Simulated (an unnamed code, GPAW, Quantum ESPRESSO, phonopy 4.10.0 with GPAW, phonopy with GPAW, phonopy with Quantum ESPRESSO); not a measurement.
# ScAl3 (Pm-3m): what a setting does to phonons from forces, part 2 of 3

Aim: how the phonons of ScAl3 (Pm-3m) from displaced cells move with one setting.

Quantum ESPRESSO 7.5; DFT LDA, plane waves, GBRV ultrasoft pseudopotentials (first level; the others are named where they enter).

So far, highest optical zone-centre mode (no LO-TO term) (cm⁻¹): step 5 (from forces to phonons, Quantum ESPRESSO LDA (own cell)) 343; step 7 (force constants by phonopy, shift 0.02 Å, LDA, phonopy 4.10.0 with GPAW) 343.

## 8. The two compared: Quantum ESPRESSO LDA GBRV ultrasoft 40 (own cell) and GPAW LDA 600, shift 0.02 A

Modes are matched by rank at each shared wavevector, so modes of unlike symmetry can be paired where their order differs.

Worked out from the results:

| Item | Value |
| --- | --- |
| root-mean-square difference | 0.88 cm⁻¹ |
| largest difference | 1.3 cm⁻¹ |

Mode numbers are those of the first run; the acoustic modes at Γ are left out. Frequencies side by side, by row:

| q (reciprocal lattice) | mode | Quantum ESPRESSO LDA GBRV ultrasoft 40 (own cell) (cm⁻¹) | GPAW LDA 600, shift 0.02 A (cm⁻¹) |
| --- | --- | --- | --- |
| 0 0 0 | 4 | 246.9 | 248.2 |
| 0 0 0 | 5 | 246.9 | 248.2 |
| 0 0 0 | 6 | 246.9 | 248.2 |
| 0 0 0 | 7 | 261.6 | 262.4 |
| 0 0 0 | 8 | 261.6 | 262.4 |
| 0 0 0 | 9 | 261.6 | 262.4 |
| 0 0 0 | 10 | 343.2 | 343.4 |
| 0 0 0 | 11 | 343.2 | 343.4 |
| 0 0 0 | 12 | 343.2 | 343.4 |

The largest difference on the solved modes is 1.30 cm⁻¹, 0.38 % of the first level's highest frequency.

## 9. Displaced cells, shift 0.001 Å

forces.py

```python
import os
import numpy as np
from ase.io import read, write
from gpaw import GPAW, PW, FermiDirac
from glob import glob
from ase.parallel import parprint, world

def calculator(label):
    return GPAW(mode=PW(600), xc='LDA', kpts={'size': (10, 10, 10), 'gamma': True}, occupations=FermiDirac(0.1),
                convergence={'forces': 1e-4, 'density': 1e-7}, maxiter=200, txt=label + '.txt')

forces = []
for name in sorted(glob('POSCAR-*')):
    atoms = read(name, format='vasp')
    atoms.calc = calculator(name.replace('POSCAR', 'disp'))
    forces.append(atoms.get_forces())
    parprint(name, 'energy', round(atoms.get_potential_energy(), 6), 'eV  largest force', round(float(abs(forces[-1]).max()), 5), 'eV/A', flush=True)
if world.rank == 0:
    np.save('forces.npy', np.array(forces))
```

POSCAR

```
Sc Al
 1.0000000000000000
     4.0304699000000008    0.0000000000000000    0.0000000000000000
     0.0000000000000000    4.0304699000000008    0.0000000000000000
     0.0000000000000000    0.0000000000000000    4.0304699000000008
 Sc  Al 
   1   3
Direct
  0.0000000000000000  0.0000000000000000  0.0000000000000000
  0.5000000000000000  0.0000000000000000  0.5000000000000000
  0.0000000000000000  0.5000000000000000  0.5000000000000000
  0.5000000000000000  0.5000000000000000  0.0000000000000000
```

displace.py

```python
import phonopy
from phonopy.interface.calculator import read_crystal_structure, write_supercells_with_displacements

cell, info = read_crystal_structure('POSCAR', interface_mode='vasp')
ph = phonopy.Phonopy(cell, supercell_matrix=[1, 1, 1], primitive_matrix='P')
ph.generate_displacements(distance=0.001)
write_supercells_with_displacements('vasp', ph.supercell, ph.supercells_with_displacements)
ph.save('phonopy_disp.yaml')
print(len(ph.supercells_with_displacements), 'displaced supercells of', len(ph.supercell), 'atoms')
```

Command:

```sh
> python displace.py
> mpirun -n 2 gpaw python forces.py
```

What it wrote:

```text
POSCAR-001 energy -19.738416 eV  largest force 0.01019 eV/A
POSCAR-002 energy -19.738418 eV  largest force 0.00474 eV/A
```

The largest force components lie between 0.0047 and 0.010 eV/Å; forces this small want a tight SCF.

## 10. From forces to phonons, shift 0.001 Å

phonons.py

```python
import numpy as np
import phonopy

ph = phonopy.load('phonopy_disp.yaml', produce_fc=False, is_nac=False)
f = np.load('forces.npy')
ph.forces = f - f.mean(axis=1, keepdims=True)
ph.produce_force_constants()
ph.symmetrize_force_constants()
ph.run_qpoints([[0, 0, 0]])
print('THz', np.round(ph.qpoints.frequencies[0], 3))
ph.set_irreps([0, 0, 0], degeneracy_tolerance=0.05)
ph.show_irreps()
```

Command:

```sh
> python phonons.py
```

What it wrote:

```text
THz [-0.    -0.    -0.     7.439  7.439  7.439  7.865  7.865  7.865 10.295
 10.295 10.295]

-------------------------------
  Irreducible representations
-------------------------------
q-point: [0. 0. 0.]
Point group: m-3m
Point group at q-point: m-3m

Original rotation matrices:

     1         2         3         4         5         6
 --------  --------  --------  --------  --------  --------
  1  0  0  -1  0  0   0 -1  0   0  1  0  -1  0  0   1  0  0
  0  1  0   0 -1  0   1  0  0  -1  0  0   0 -1  0   0  1  0
  0  0  1   0  0 -1   0  0  1   0  0 -1   0  0  1   0  0 -1

     7         8         9        10        11        12
 --------  --------  --------  --------  --------  --------
[...]
13        14        15        16        17        18
 --------  --------  --------  --------  --------  --------
[...]
37        38        39        40        41        42
[...]
43        44        45        46        47        48
[...]
Transformation matrix:

 1.000  0.000  0.000
 0.000  1.000  0.000
 0.000  0.000  1.000
[...]
C4^2       sgh       C2        sgd       C3        S6
[...]
C2        sgd       C3        S6        C4        S4
[...]
C3        S6        C2        sgd       C3        S6
[...]
C4        S4        C3        S6        C4        S4
[...]
C3        S6        C2        sgd       C3        S6
 --------  --------  --------  --------  --------  --------
[...]
C2        sgd       C3        S6        C4        S4
 --------  --------  --------  --------  --------  --------
[...]
0  0 -1   0  0  1   0  0 -1   0  0  1   0  0 -1   0  0  1
  0 -1  0   0  1  0  -1  0  0   1  0  0   0  1  0   0 -1  0

Character table:

  1 (  -0.000): T1u
    ( 3,   0.0) ( 3, 180.0) ( 1,   0.0) ( 1, 180.0) ( 1, 180.0) ( 1,   0.0)
    ( 1,   0.0) ( 1, 180.0) ( 1, 180.0) ( 1,   0.0) ( 1, 180.0) ( 1,   0.0)
    ( 1, 180.0) ( 1,   0.0) ( 1, 180.0) ( 1,   0.0) ( 0,   0.0) ( 0,   0.0)
[...]
4 (   7.439): T1u
[...]
7 (   7.865): T2u
[...]
10 (  10.295): T1u
[...]
( 0,   0.0) ( 0,   0.0) ( 1, 180.0) ( 1,   0.0) ( 0,   0.0) ( 0,   0.0)
    ( 1, 180.0) ( 1,   0.0) ( 0,   0.0) ( 0,   0.0) ( 1,   0.0) ( 1, 180.0)
```

The highest optical mode goes from 343.2 cm⁻¹ in the first run to 343.4 cm⁻¹ in the same cell.

## 11. The two compared: Quantum ESPRESSO LDA GBRV ultrasoft 40 (own cell) and GPAW LDA 600, shift 0.001 A

Modes are paired by rank here, not by symmetry.

Worked out from the results:

* root-mean-square difference: 0.84 cm⁻¹
* largest difference: 1.25 cm⁻¹

Mode numbers are those of the first run; the acoustic modes at Γ are left out. Frequencies side by side, by row:

| q (reciprocal lattice) | mode | Quantum ESPRESSO LDA GBRV ultrasoft 40 (own cell) (cm⁻¹) | GPAW LDA 600, shift 0.001 A (cm⁻¹) |
| --- | --- | --- | --- |
| 0 0 0 | 4 | 246.9 | 248.1 |
| 0 0 0 | 5 | 246.9 | 248.1 |
| 0 0 0 | 6 | 246.9 | 248.1 |
| 0 0 0 | 7 | 261.6 | 262.3 |
| 0 0 0 | 8 | 261.6 | 262.3 |
| 0 0 0 | 9 | 261.6 | 262.3 |
| 0 0 0 | 10 | 343.2 | 343.4 |
| 0 0 0 | 11 | 343.2 | 343.4 |
| 0 0 0 | 12 | 343.2 | 343.4 |

The largest difference on the solved modes is 1.25 cm⁻¹, 0.36 % of the first level's highest frequency.

## 12. Forces on displaced atoms, shift 0.005 Å

forces.py is that of step 9.

POSCAR is that of step 9.

Edit displace.py of step 9 so:

```diff
@@ -5,3 +5,3 @@
 ph = phonopy.Phonopy(cell, supercell_matrix=[1, 1, 1], primitive_matrix='P')
-ph.generate_displacements(distance=0.001)
+ph.generate_displacements(distance=0.005)
 write_supercells_with_displacements('vasp', ph.supercell, ph.supercells_with_displacements)
```

Command:

```sh
> python displace.py
> mpirun -n 2 gpaw python forces.py
```

What it wrote:

```text
POSCAR-001 energy -19.738294 eV  largest force 0.05094 eV/A
POSCAR-002 energy -19.738347 eV  largest force 0.02368 eV/A
```

The largest force components lie between 0.024 and 0.051 eV/Å.

## 13. From forces to phonons, shift 0.005 Å

phonons.py is that of step 10.

Command:

```sh
> python phonons.py
```

What it wrote:

```text
THz [-0.    -0.     0.     7.439  7.439  7.439  7.865  7.865  7.865 10.295
 10.295 10.295]

-------------------------------
  Irreducible representations
-------------------------------
q-point: [0. 0. 0.]
Point group: m-3m
Point group at q-point: m-3m

Original rotation matrices:

     1         2         3         4         5         6
 --------  --------  --------  --------  --------  --------
  1  0  0  -1  0  0   0 -1  0   0  1  0  -1  0  0   1  0  0
  0  1  0   0 -1  0   1  0  0  -1  0  0   0 -1  0   0  1  0
  0  0  1   0  0 -1   0  0  1   0  0 -1   0  0  1   0  0 -1

     7         8         9        10        11        12
 --------  --------  --------  --------  --------  --------
[...]
13        14        15        16        17        18
 --------  --------  --------  --------  --------  --------
[...]
37        38        39        40        41        42
[...]
43        44        45        46        47        48
[...]
Transformation matrix:

 1.000  0.000  0.000
 0.000  1.000  0.000
 0.000  0.000  1.000
[...]
C4^2       sgh       C2        sgd       C3        S6
[...]
C2        sgd       C3        S6        C4        S4
[...]
C3        S6        C2        sgd       C3        S6
[...]
C4        S4        C3        S6        C4        S4
[...]
C3        S6        C2        sgd       C3        S6
 --------  --------  --------  --------  --------  --------
[...]
C2        sgd       C3        S6        C4        S4
 --------  --------  --------  --------  --------  --------
[...]
0  0 -1   0  0  1   0  0 -1   0  0  1   0  0 -1   0  0  1
  0 -1  0   0  1  0  -1  0  0   1  0  0   0  1  0   0 -1  0

Character table:

  1 (  -0.000): T1u
    ( 3,   0.0) ( 3, 180.0) ( 1,   0.0) ( 1, 180.0) ( 1, 180.0) ( 1,   0.0)
    ( 1,   0.0) ( 1, 180.0) ( 1, 180.0) ( 1,   0.0) ( 1, 180.0) ( 1,   0.0)
    ( 1, 180.0) ( 1,   0.0) ( 1, 180.0) ( 1,   0.0) ( 0,   0.0) ( 0,   0.0)
[...]
4 (   7.439): T1u
[...]
7 (   7.865): T2u
[...]
10 (  10.295): T1u
[...]
( 0,   0.0) ( 0,   0.0) ( 1, 180.0) ( 1,   0.0) ( 0,   0.0) ( 0,   0.0)
    ( 1, 180.0) ( 1,   0.0) ( 0,   0.0) ( 0,   0.0) ( 1,   0.0) ( 1, 180.0)
```

The highest optical mode goes from 343.2 cm⁻¹ in the first run to 343.4 cm⁻¹ in the same cell.

## 14. Side by side: Quantum ESPRESSO LDA GBRV ultrasoft 40 (own cell) and GPAW LDA 600, shift 0.005 A

Modes are paired by rank here, not by symmetry.

Mode numbers are those of the first run; the acoustic modes at Γ are left out. Frequencies side by side, by row:

| q (reciprocal lattice) | mode | Quantum ESPRESSO LDA GBRV ultrasoft 40 (own cell) (cm⁻¹) | GPAW LDA 600, shift 0.005 A (cm⁻¹) |
| --- | --- | --- | --- |
| 0 0 0 | 4 | 246.9 | 248.1 |
| 0 0 0 | 5 | 246.9 | 248.1 |
| 0 0 0 | 6 | 246.9 | 248.1 |
| 0 0 0 | 7 | 261.6 | 262.3 |
| 0 0 0 | 8 | 261.6 | 262.3 |
| 0 0 0 | 9 | 261.6 | 262.3 |
| 0 0 0 | 10 | 343.2 | 343.4 |
| 0 0 0 | 11 | 343.2 | 343.4 |
| 0 0 0 | 12 | 343.2 | 343.4 |

The largest difference on the solved modes is 1.25 cm⁻¹, 0.36 % of the first level's highest frequency.

## 15. Forces on displaced atoms, shift 0.05 Å

forces.py is that of step 12.

POSCAR is that of step 12.

Edit displace.py of step 12 so:

```diff
@@ -5,3 +5,3 @@
 ph = phonopy.Phonopy(cell, supercell_matrix=[1, 1, 1], primitive_matrix='P')
-ph.generate_displacements(distance=0.005)
+ph.generate_displacements(distance=0.05)
 write_supercells_with_displacements('vasp', ph.supercell, ph.supercells_with_displacements)
```

Command:

```sh
> python displace.py
> mpirun -n 2 gpaw python forces.py
```

What it wrote:

```text
POSCAR-001 energy -19.725661 eV  largest force 0.50949 eV/A
POSCAR-002 energy -19.731006 eV  largest force 0.23732 eV/A
```

The largest force components lie between 0.24 and 0.51 eV/Å.

## 16. From forces to phonons, shift 0.05 Å

phonons.py is that of step 13.

Command:

```sh
> python phonons.py
```

What it wrote:

```text
THz [-0.    -0.     0.     7.449  7.449  7.449  7.871  7.871  7.871 10.302
 10.302 10.302]

-------------------------------
  Irreducible representations
-------------------------------
q-point: [0. 0. 0.]
Point group: m-3m
Point group at q-point: m-3m

Original rotation matrices:

     1         2         3         4         5         6
 --------  --------  --------  --------  --------  --------
  1  0  0  -1  0  0   0 -1  0   0  1  0  -1  0  0   1  0  0
  0  1  0   0 -1  0   1  0  0  -1  0  0   0 -1  0   0  1  0
  0  0  1   0  0 -1   0  0  1   0  0 -1   0  0  1   0  0 -1

     7         8         9        10        11        12
 --------  --------  --------  --------  --------  --------
[...]
13        14        15        16        17        18
 --------  --------  --------  --------  --------  --------
[...]
37        38        39        40        41        42
[...]
43        44        45        46        47        48
[...]
Transformation matrix:

 1.000  0.000  0.000
 0.000  1.000  0.000
 0.000  0.000  1.000
[...]
C4^2       sgh       C2        sgd       C3        S6
[...]
C2        sgd       C3        S6        C4        S4
[...]
C3        S6        C2        sgd       C3        S6
[...]
C4        S4        C3        S6        C4        S4
[...]
C3        S6        C2        sgd       C3        S6
 --------  --------  --------  --------  --------  --------
[...]
C2        sgd       C3        S6        C4        S4
 --------  --------  --------  --------  --------  --------
[...]
0  0 -1   0  0  1   0  0 -1   0  0  1   0  0 -1   0  0  1
  0 -1  0   0  1  0  -1  0  0   1  0  0   0  1  0   0 -1  0

Character table:

  1 (  -0.000): T1u
    ( 3,   0.0) ( 3, 180.0) ( 1,   0.0) ( 1, 180.0) ( 1, 180.0) ( 1,   0.0)
    ( 1,   0.0) ( 1, 180.0) ( 1, 180.0) ( 1,   0.0) ( 1, 180.0) ( 1,   0.0)
    ( 1, 180.0) ( 1,   0.0) ( 1, 180.0) ( 1,   0.0) ( 0,   0.0) ( 0,   0.0)
[...]
4 (   7.449): T1u
[...]
7 (   7.871): T2u
[...]
10 (  10.302): T1u
[...]
( 0,   0.0) ( 0,   0.0) ( 1, 180.0) ( 1,   0.0) ( 0,   0.0) ( 0,   0.0)
    ( 1, 180.0) ( 1,   0.0) ( 0,   0.0) ( 0,   0.0) ( 1,   0.0) ( 1, 180.0)
```

The highest optical mode goes from 343.2 cm⁻¹ in the first run to 343.6 cm⁻¹ in the same cell.

## 17. Side by side: Quantum ESPRESSO LDA GBRV ultrasoft 40 (own cell) and GPAW LDA 600, shift 0.05 A

Modes are paired by rank here, not by symmetry.

Worked out from the results:

* root-mean-square difference: 1.09 cm⁻¹
* largest difference: 1.59 cm⁻¹

Mode numbers are those of the first run; the acoustic modes at Γ are left out. Frequencies side by side, by row:

| q (reciprocal lattice) | mode | Quantum ESPRESSO LDA GBRV ultrasoft 40 (own cell) (cm⁻¹) | GPAW LDA 600, shift 0.05 A (cm⁻¹) |
| --- | --- | --- | --- |
| 0 0 0 | 4 | 246.9 | 248.5 |
| 0 0 0 | 5 | 246.9 | 248.5 |
| 0 0 0 | 6 | 246.9 | 248.5 |
| 0 0 0 | 7 | 261.6 | 262.6 |
| 0 0 0 | 8 | 261.6 | 262.6 |
| 0 0 0 | 9 | 261.6 | 262.6 |
| 0 0 0 | 10 | 343.2 | 343.6 |
| 0 0 0 | 11 | 343.2 | 343.6 |
| 0 0 0 | 12 | 343.2 | 343.6 |

The largest difference on the solved modes is 1.59 cm⁻¹, 0.46 % of the first level's highest frequency.

## 18. Displaced cells, shift 0.1 Å

forces.py is that of step 15.

POSCAR is that of step 15.

Edit displace.py of step 15 so:

```diff
@@ -5,3 +5,3 @@
 ph = phonopy.Phonopy(cell, supercell_matrix=[1, 1, 1], primitive_matrix='P')
-ph.generate_displacements(distance=0.05)
+ph.generate_displacements(distance=0.1)
 write_supercells_with_displacements('vasp', ph.supercell, ph.supercells_with_displacements)
```

Command:

```sh
> python displace.py
> mpirun -n 2 gpaw python forces.py
```

What it wrote:

```text
POSCAR-001 energy -19.687355 eV  largest force 1.01995 eV/A
POSCAR-002 energy -19.708656 eV  largest force 0.47763 eV/A
```

The largest force components lie between 0.48 and 1.0 eV/Å.

## 19. Force constants by phonopy, shift 0.1 Å

phonons.py is that of step 16.

Command:

```sh
> python phonons.py
```

What it wrote:

```text
THz [-0.    -0.     0.     7.48   7.48   7.48   7.891  7.891  7.891 10.325
 10.325 10.325]

-------------------------------
  Irreducible representations
-------------------------------
q-point: [0. 0. 0.]
Point group: m-3m
Point group at q-point: m-3m

Original rotation matrices:

     1         2         3         4         5         6
 --------  --------  --------  --------  --------  --------
  1  0  0  -1  0  0   0 -1  0   0  1  0  -1  0  0   1  0  0
  0  1  0   0 -1  0   1  0  0  -1  0  0   0 -1  0   0  1  0
  0  0  1   0  0 -1   0  0  1   0  0 -1   0  0  1   0  0 -1

     7         8         9        10        11        12
 --------  --------  --------  --------  --------  --------
[...]
13        14        15        16        17        18
 --------  --------  --------  --------  --------  --------
[...]
37        38        39        40        41        42
[...]
43        44        45        46        47        48
[...]
Transformation matrix:

 1.000  0.000  0.000
 0.000  1.000  0.000
 0.000  0.000  1.000
[...]
C4^2       sgh       C2        sgd       C3        S6
[...]
C2        sgd       C3        S6        C4        S4
[...]
C3        S6        C2        sgd       C3        S6
[...]
C4        S4        C3        S6        C4        S4
[...]
C3        S6        C2        sgd       C3        S6
 --------  --------  --------  --------  --------  --------
[...]
C2        sgd       C3        S6        C4        S4
 --------  --------  --------  --------  --------  --------
[...]
0  0 -1   0  0  1   0  0 -1   0  0  1   0  0 -1   0  0  1
  0 -1  0   0  1  0  -1  0  0   1  0  0   0  1  0   0 -1  0

Character table:

  1 (  -0.000): T1u
    ( 3,   0.0) ( 3, 180.0) ( 1,   0.0) ( 1, 180.0) ( 1, 180.0) ( 1,   0.0)
    ( 1,   0.0) ( 1, 180.0) ( 1, 180.0) ( 1,   0.0) ( 1, 180.0) ( 1,   0.0)
    ( 1, 180.0) ( 1,   0.0) ( 1, 180.0) ( 1,   0.0) ( 0,   0.0) ( 0,   0.0)
[...]
4 (   7.480): T1u
[...]
7 (   7.891): T2u
[...]
10 (  10.325): T1u
[...]
( 0,   0.0) ( 0,   0.0) ( 1, 180.0) ( 1,   0.0) ( 0,   0.0) ( 0,   0.0)
    ( 1, 180.0) ( 1,   0.0) ( 0,   0.0) ( 0,   0.0) ( 1,   0.0) ( 1, 180.0)
```

The highest optical mode goes from 343.2 cm⁻¹ in the first run to 344.4 cm⁻¹ in the same cell.

## 20. Side by side: Quantum ESPRESSO LDA GBRV ultrasoft 40 (own cell) and GPAW LDA 600, shift 0.1 A

Modes are paired by rank here, not by symmetry.

Worked out from the results:

* root-mean-square difference: 1.89 cm⁻¹
* largest difference: 2.6 cm⁻¹

Mode numbers are those of the first run; the acoustic modes at Γ are left out. Frequencies side by side, by row:

| q (reciprocal lattice) | mode | Quantum ESPRESSO LDA GBRV ultrasoft 40 (own cell) (cm⁻¹) | GPAW LDA 600, shift 0.1 A (cm⁻¹) |
| --- | --- | --- | --- |
| 0 0 0 | 4 | 246.9 | 249.5 |
| 0 0 0 | 5 | 246.9 | 249.5 |
| 0 0 0 | 6 | 246.9 | 249.5 |
| 0 0 0 | 7 | 261.6 | 263.2 |
| 0 0 0 | 8 | 261.6 | 263.2 |
| 0 0 0 | 9 | 261.6 | 263.2 |
| 0 0 0 | 10 | 343.2 | 344.4 |
| 0 0 0 | 11 | 343.2 | 344.4 |
| 0 0 0 | 12 | 343.2 | 344.4 |

The largest difference on the solved modes is 2.6 cm⁻¹, 0.76 % of the first level's highest frequency.

(Part 2 of 3 ends here.)

[Host names and launcher messages were left out of these logs when they were recorded.]

[Logs are printed without paths, hosts, clocks, repeated set-up lines and the standing remarks that a program may print on its own settings, such as how far it seeks lower states.]

[Hosts, paths, dates, database ids (printed as entryN), source tags and the programs' standing remarks are cut or masked in the printed files.]
